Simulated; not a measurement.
# MgO (Fm-3m): Cu_Mg, q = −1, part 2 of 2

One charge state (−1) of a substitutional impurity in MgO (Fm-3m), run in a cell of 54 host atoms with 1 Mg taken out and 1 Cu put in.

Plane-wave PAW DFT, r2SCAN; relaxation and single points of a defect supercell at fixed charge in a uniform background.

So far: The structure; Geometry, r2SCAN.

## Step 3: Single point on the relaxed structure

Level of this step: plane-wave PAW DFT, r2SCAN; single point of a charged defect supercell on the structure relaxed with r2SCAN; PAW set soft_1.

The relaxed structure is kept and the sampling changed to a 2×2×2 shifted mesh. This run also reports how far each state near the gap is spread.

The sampling is now a 2×2×2 shifted mesh.

Contents of qm1.point/input.yaml:

```yaml
crystal:
  checkpoint: "../qm1.relax.run"
  host: checkpoint
total_charge: -1
basis:
  ecutwfc: 500
  xc_grid: 2
hamiltonian:
  xc: r2scan
  pseudopotentials: { kind: paw, paw: { folder: soft_1 } }
kpoints:
  mp_grid: { grid: [2, 2, 2], shift: [0.5, 0.5, 0.5] }
scf:
  occupations: { method: fermi_dirac, width: 0.01 }
  max_iter: 60
output:
  forces: true
  eigenvalues: true
  charged_corrections:
    epsilon: 3.24
    static_epsilon: 10.37
    defect_position: [0.666667, 0.666667, 0.333333]
  eigenstates: { localisation: true }
  populations: true
  band_densities: [{ bands: [v1, v1] }, { bands: [c1, c1] }]
  write_density: true
  write_potential: true
  volumetric_format: npy
checkpoint:
  read: "../qm1.relax.run"
  write: "../qm1.point.run"
  compress: false
  write_wavefunctions: false
  write_every: 100000
```

The run is started by

```
$ dft run input.yaml --threads 4 --pin off --max-ram 7536MiB --backend cpu --events-out ev --progress --plain --runs-dir out
```

Numbers of over 12 decimals in the logs are rounded to 6 here.

Log:

```text
[...]
crystal.checkpoint: the structure is that of <dir>, a `relax` run, at its step 7: its result, under r2scan at a charge of -1 e; 54 atoms read, 0 with a starting moment; crystal.structure_sha256 for this input is
[...]
Crystal: 54 atoms, lattice volume = 502.776 Å³
Basis set: ecut = 500 eV, 12675 PW (Γ), exchange–correlation on 144×144×144 points (8 copies of the dense FFT grid, shifted against one another)
Bands: 275, of which v1, the nominal top of the filled ones, is band 221 counted from 1 (220 counted from 0)
Symmetry: 1 space group operations
[...]
k-points: 4 of 8 (time reversal used)
[...]
SCF iter   7: F=-72143.910599 eV  HF=-72143.910599 eV  |F-HF|=2.78e-8  |Δ(HF+E_count)|=   9.80e-8  Δρ=3.57e-6  dr2=4.48e-8  dr2_τ=5.43e-9  ethr=2.26e-11  ⟨swp⟩=8.8  Hψ=6289  notcnv=0
SCF 1 converged in 7 iterations: F = -72143.910599 eV  dr2 = 4.48e-8
[...]
SCF converged after 7 iterations
Free energy (F): -72143.910599 eV
[...]
Internal energy: -72143.910599 eV  (E = F + TS)
E sigma→0 (E₀):  -72143.910599 eV
Fermi energy:    12.598433 eV
[...]
--- Forces (eV/Å), atoms counted from 1 ---
  atom   1  Mg     0.00215988     0.00147606     0.01332664
  atom   2  O     -0.00648943    -0.00657661     0.00099747
  [... 10 atoms left out ...]
  atom  13  Mg     0.00243933     0.00015100    -0.00278262
  [... 14 atoms left out ...]
  atom  28  O      0.01926521     0.01882268     0.02587458
  [... 3 atoms left out ...]
  atom  32  O      0.01929278     0.02714500     0.01858787
  [... 1 atom left out ...]
  atom  34  O     -0.02571783    -0.01891577    -0.01924990
  [... 2 atoms left out ...]
  atom  37  Mg     0.00056113     0.00197429    -0.00269380
  [... 6 atoms left out ...]
  atom  44  O      0.02713049     0.01916729     0.01852230
  [... 1 atom left out ...]
  atom  46  O     -0.01852574    -0.02662980    -0.01919853
  [... 2 atoms left out ...]
  atom  49  Mg    -0.00129107    -0.00178166    -0.00004117
  atom  50  O     -0.01847459    -0.01885843    -0.02729987
  atom  51  Cu     0.00063199     0.00008641    -0.00081854
  [... 3 atoms left out ...]
  max |Σ_I F_I| component: 3.92e-2 eV/Å
--- Charged-cell corrections in eV (Makov–Payne, q = -1.000 e, ε = 3.240 of the electrons, 10.370 with the ions) ---
[...]
E_corr1          = +0.807157  (monopole, q²α_M/2εL)
  F Makov-Payne    = n/a  (the rows are of the electrons' constant alone; dft place-levels tells what screens the charge)
[...]
--- Band table (eV) ---
[...]
[... further k-points left out ...]
--- Löwdin populations: 54 sites ---
  site symbol       q [e]
     0     Mg      8.4390
     1      O      7.4294
  [... 10 atoms left out ...]
    12     Mg      8.4371
  [... 14 atoms left out ...]
    27      O      7.4027
  [... 3 atoms left out ...]
    31      O      7.4027
  [... 1 atom left out ...]
    33      O      7.4027
  [... 2 atoms left out ...]
    36     Mg      8.4371
  [... 6 atoms left out ...]
    43      O      7.4027
  [... 1 atom left out ...]
    45      O      7.4027
  [... 2 atoms left out ...]
    48     Mg      8.4369
    49      O      7.4027
    50     Cu     18.4083
  [... 3 atoms left out ...]
  spilling = 0.008519 (of n_electrons = 442.000000)
--- Band densities, each state counted as filled ---
  window                                       electrons  max residual (eV)  cut levels
  bands: [v1, v1]                               2.000000             2.0e-9           1
  bands: [c1, c1]                               2.000000             2.5e-4           0
```

Wall time 50 s (4 threads of Arm Neoverse V2, shared host); peak memory 3.5 GiB; 3.3 min of CPU time.

The column dr2 measures how far the density is from self-consistency, as an energy; F and HF (Harris–Foulkes) agree once it is small.

Under r2SCAN at a 2×2×2 shifted mesh the largest force component on this structure is 0.03 eV/Å.

From eigenstates.tsv, first k-point; energies on the run's zero. The participation number counts the atoms that a state is spread over, of 54; bands count from 0.

| spin | band | energy (eV) | occupation | participation | largest share on | share |
| --- | --- | --- | --- | --- | --- | --- |
| both | 215 | 7.747 | 2.00 | 29.1 | O32 | 0.05 |
| both | 216 | 10.496 | 2.00 | 1.2 | Cu51 | 0.91 |
| both | 217 | 10.496 | 2.00 | 1.2 | Cu51 | 0.91 |
| both | 218 | 10.497 | 2.00 | 1.2 | Cu51 | 0.91 |
| both | 219 | 11.405 | 2.00 | 1.4 | Cu51 | 0.83 |
| both | 220 | 11.405 | 2.00 | 1.4 | Cu51 | 0.83 |
| both | 221 | 13.776 | 0.00 | 49.8 | Cu51 | 0.05 |
| both | 222 | 15.609 | 0.00 | 33.2 | Cu51 | 0.11 |
| both | 223 | 16.192 | 0.00 | 40.3 | Cu51 | 0.08 |
| both | 224 | 16.551 | 0.00 | 48.1 | O28 | 0.04 |
| both | 225 | 16.551 | 0.00 | 48.1 | Cu51 | 0.04 |

Under r2SCAN at the first k-point of a 2×2×2 shifted mesh, the highest filled state is spread over 1 of 54 atoms, and the lowest empty one, 2.37 eV above it, is spread over 50 of 54 atoms.

Löwdin populations of the atoms near the centre, and their excess over far atoms of the same element, which can also hold differences between inequivalent host sites (the log counts sites from 0):

```
atom  distance from the centre (Å)  electrons  excess
Cu51                          0.01     18.408       -
 O50                          2.21      7.403  -0.027
 O44                          2.21      7.403  -0.027
 O32                          2.21      7.403  -0.027
 O46                          2.22      7.403  -0.027
 O34                          2.22      7.403  -0.027
 O28                          2.22      7.403  -0.027
Mg13                          2.93      8.437  -0.002
```

Smooth density of the highest filled band in the ac plane at fractional y = 0.667, through the centre, with atoms of Mg and Cu within 0.45 Å of it.

Values in Å⁻³, 13 rows by 16 columns, each cell a mean:
```
0.0 0.0 0.0 0.0 0.0 0.0 0.0 0.0 0.0 0.0 0.0 0.0 0.0 0.0 0.0 0.0
0.0 0.0 0.0 0.0 0.0 0.0 0.0 0.0 0.0 0.0 0.0 0.0 0.0 0.0 0.0 0.0
0.0 0.0 0.0 0.0 0.0 0.0 0.0 0.0 0.0 0.0 0.0 0.0 0.0 0.0 0.0 0.0
0.0 0.0 0.0 0.0 0.0 0.0 0.0 0.0 0.0 0.0 0.0 0.0 0.0 0.0 0.0 0.0
0.0 0.0 0.0 0.0 0.0 0.0 0.0 0.0 0.0 0.0 0.0 0.0 0.0 0.0 0.0 0.0
0.0 0.0 0.0 0.0 0.0 0.0 0.0 0.0 0.0 0.0 0.0 0.0 0.0 0.0 0.0 0.0
0.0 0.0 0.0 0.0 0.0 0.0 0.0 0.0 0.0 0.0 0.0 0.0 0.0 0.0 0.0 0.0
0.0 0.0 0.0 0.0 0.0 0.0 0.0 0.0 0.0 0.1 0.5 0.1 0.0 0.0 0.0 0.0
0.0 0.0 0.0 0.0 0.0 0.0 0.0 0.0 0.0 0.2 3.5 1.8 0.1 0.0 0.0 0.0
0.0 0.0 0.0 0.0 0.0 0.0 0.0 0.0 0.0 0.0 0.2 0.5 0.1 0.0 0.0 0.0
0.0 0.0 0.0 0.0 0.0 0.0 0.0 0.0 0.0 0.0 0.0 0.0 0.0 0.0 0.0 0.0
0.0 0.0 0.0 0.0 0.0 0.0 0.0 0.0 0.0 0.0 0.0 0.0 0.0 0.0 0.0 0.0
0.0 0.0 0.0 0.0 0.0 0.0 0.0 0.0 0.0 0.0 0.0 0.0 0.0 0.0 0.0 0.0
```
Columns run along a (8.9 Å), rows up along c (8.9 Å). Atoms in or near the plane, at fractional coordinates: Mg at (0.00, 0.00), Mg at (0.00, 0.33), Mg at (0.00, 0.67), Mg at (0.33, 0.00), Mg at (0.34, 0.33), Mg at (0.34, 0.66), Mg at (0.67, 0.00), Cu at (0.67, 0.33), Mg at (0.67, 0.66).

Smooth density of the lowest empty band in the ac plane at fractional y = 0.667, through the centre, with atoms of Mg and Cu within 0.45 Å of it.

Ten steps, logarithmic in the rise over the least value, from '0' (0.00 Å⁻³) to '9' (0.11 Å⁻³), each cell a mean:
```
1001111010011111110122210
0011101100011111100121111
1111100111111111111221111
1111111111111111111111111
1101111111111221111111111
1100111011111211111111110
0011110000111210001111100
2011110121122220220111101
1001111010122221110121110
0011111111233333211221111
1111111222334333333222111
1111111222344454443322211
1111122222334555554333222
1111121112334565555433211
0111110011334554655543211
2011111121234555994654311
2011111011134555785554321
1011111110123455544554332
2122111111223335556654332
2211111111222334455554332
2111121111112233344444332
2111111011111222233333321
0111110000111210112223210
2011110020111110221222211
```
Columns run along a (8.9 Å), rows up along c (8.9 Å). Atoms in or near the plane, at fractional coordinates: Mg at (0.00, 0.00), Mg at (0.00, 0.33), Mg at (0.00, 0.67), Mg at (0.33, 0.00), Mg at (0.34, 0.33), Mg at (0.34, 0.66), Mg at (0.67, 0.00), Cu at (0.67, 0.33), Mg at (0.67, 0.66).

Valence density in the ac plane at fractional y = 0.667, through the centre, with atoms of Mg and Cu within 0.45 Å of it. It is the smooth field of the valence electrons, not physical close to the nuclei.

Ten steps, logarithmic in the rise over the least value, from '_' (0 e/Å³) to '@' (55 e/Å³), each cell a mean:
```
##++..________==####--________..**##++________..++
--::____________::--..__________..--::____________
__________________________________________________
__________________________________________________
__________________________________________________
______________..______________....____________....
++..________::++++::__________==++--__________--**
%%++________..**%%**..________++%%##--________--##
##**::________==####--________::**##++________..++
----..__________::==::__________::==--____________
__________________________________________________
__________________________________________________
__________________________________________________
______________....__________..----..__________....
==..________::++**--________::**##++..________==**
%%==________..**%%##..______..**@@@@++..______==##
##++..________--**##--________--##%%**::______..++
----____________::--::__________--====..__________
__________________________________....____________
__________________________________________________
__________________________________________________
______________....____________....____________..::
++..________::++++::__________++**==__________==**
%%++________::**%%**..________++%%##==________==##
```
Columns run along a (8.9 Å), rows up along c (8.9 Å). Atoms in or near the plane, at fractional coordinates: Mg at (0.00, 0.00), Mg at (0.00, 0.33), Mg at (0.00, 0.67), Mg at (0.33, 0.00), Mg at (0.34, 0.33), Mg at (0.34, 0.66), Mg at (0.67, 0.00), Cu at (0.67, 0.33), Mg at (0.67, 0.66).

From the caveats of place-levels on the r2SCAN run of this state at a 2×2×2 shifted mesh, each cut to its opening words:

- charge −1: its alignment with the host at atomic sites is doubtful: the cell is too small to show whether the defect's potential has decayed: take a larger one

## Step 4: Results

| Quantity | Value |
| --- | --- |
| charge | −1 |
| total moment | none, the run has no spin polarisation |
| energy gained in the first finished relaxation of this state as set up | 1.43 eV, from the randomly displaced start |
| largest displacement from the ideal sites | 0.11 Å |
| neighbours of Cu51 | O 2.22, O 2.22, O 2.22, O 2.22, O 2.22, O 2.22 Å |
| correction by place-levels, image charge and alignment (r2SCAN) | 0.13 eV |
| move of Cu51 off its site | 0.00 Å |
| highest filled state at the first k-point | spread over 1 of 54 atoms |
| lowest empty state at the first k-point | 2.37 eV above it, spread over 50 of 54 atoms |

**Reading.** At charge −1 the cell relaxes by 1.43 eV from its start (a figure that depends in part on that start) in its first finished relaxation; after the last one (r2SCAN) atoms stand up to 0.11 Å from the ideal sites; at the first k-point the highest filled state is spread over 1 of 54 atoms and the lowest empty one lies 2.37 eV above it. place-levels (r2SCAN) holds charge −1 at 0 μB, and puts (0/−1) at 3.11 eV above the valence top, with a gap of 5.68 eV. The energy fell by 1.429 eV from the randomly displaced start; against the sites as typed, O50 ends farthest off, by 0.11 Å, once the mean shift is taken out. Against a neutral run at the same places, place-levels reads the difference in charge as narrow (0.80 Å where it is widest against the cell, wide from 1.26 Å); the carrier so read can be that of either run. Keep in mind: the images are only 8.9 Å apart; r2SCAN makes the gap too small and tends to spread out bound carriers.

[Logs are printed without paths, hosts, clocks, repeated set-up lines and the standing remarks that a program may print on its own settings, such as how far it seeks lower states.]

[Hosts, paths, dates, database ids (printed as entryN), source tags and the programs' standing remarks are cut or masked in the printed files.]

[A defect's name tells the site on which it was built; relaxed atoms can leave that site.]

[For some hosts the program warned that the k-mesh of the response run may be too coarse for force constants and the static dielectric constant; such warnings are not shown here.]
